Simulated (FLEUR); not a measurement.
Entries from a set of simulations; values are calculated unless marked as measured.

## Magnetic state of NaMnCl3 from several starts

The structure is trigonal, space group R-3 (No. 148). Conventional cell: a = 6.591 Å, b = 6.591 Å, c = 18.627 Å, α = 90.00°, β = 90.00°, γ = 120.00°. Nearest to Na lie 6 Cl at 2.72 to 2.90 Å. Mn has 6 Cl at 2.52 to 2.59 Å nearest. Nearest to Cl lie 2 Mn at 2.52 to 2.59 Å and 2 Na at 2.72 to 2.90 Å. Farther neighbours and most contacts between anions are not listed.

```xyz
10
Lattice="3.2955 1.9027 6.2090 -3.2955 1.9027 6.2090 0.0000 -3.8053 6.2090" Properties=species:S:1:pos:R:3 pbc="T T T"
Na    0.0000    0.0000    2.6991
Na    0.0000    0.0000   15.9279
Mn    0.0000    0.0000    6.3462
Mn    0.0000    0.0000   12.2808
Cl   -0.8829    1.9626    7.6563
Cl   -1.2582   -1.7459    7.6563
Cl    2.1411   -0.2167    7.6563
Cl    0.8829   -1.9626   10.9707
Cl    1.2582    1.7459   10.9707
Cl   -2.1411    0.2167   10.9707
```

* method: PBE with U = 4 eV on Mn d; all-electron FLAPW, Dirac cores, scalar-relativistic bands
* program: FLEUR MaX-R8.1
* settings of one run: kmax 4.1 1/bohr, gmax 12.3 1/bohr, muffin tin radii Na: 2.8, Mn: 2.8, Cl: 1.83 bohr, lmax Na: [10, 8], Mn: [10, 8], Cl: [8, 6], hist occupations, smearing width 0.05 eV, mixer Anderson, mixing 0.05, max iterations 120, stop 0.0001 me/bohr³, collinear spin, 4×4×4 k-mesh, double counting FLL, mesh matched on, starting moments 0 0 4.5 4.5 0 0 0 0 0 0 μB
* cost: 3 runs, 31 min in all on 4 MPI ranks of Arm Neoverse V1, shared host (the runs of this entry)
* notes: The run is spin-polarised, with a total moment of 10.00 μB a cell. This is the lowest of 3 finished starts, no proof of the ground state.
* lowest state found: ferromagnetic (initial ferro ++)
* largest site spin moment: 4.76 μB
* next finished state: antiferromagnetic, 1.09 meV a seeded atom higher
* spinless run over the lowest (under a U no clean measure of the moments): 5248 meV a seeded atom

The lowest state found is ferromagnetic, reached from the start ferro ++, with moments up to 4.76 μB. The two lowest states lie so close that the mesh, the functional or spin–orbit coupling could swap them.

[Logs and program files are shortened in this print: banners, set-up blocks, solver, clock and traceback lines can be left out without a mark of their own.]

[Logs are printed without paths, hosts, clocks, repeated set-up lines and the standing remarks that a program may print on its own settings, such as how far it seeks lower states.]

[Hosts, paths, dates, database ids (printed as entryN), source tags and the programs' standing remarks are cut or masked in the printed files.]

[Where a cell is said to come from a database of computed structures, the database is the Materials Project.]
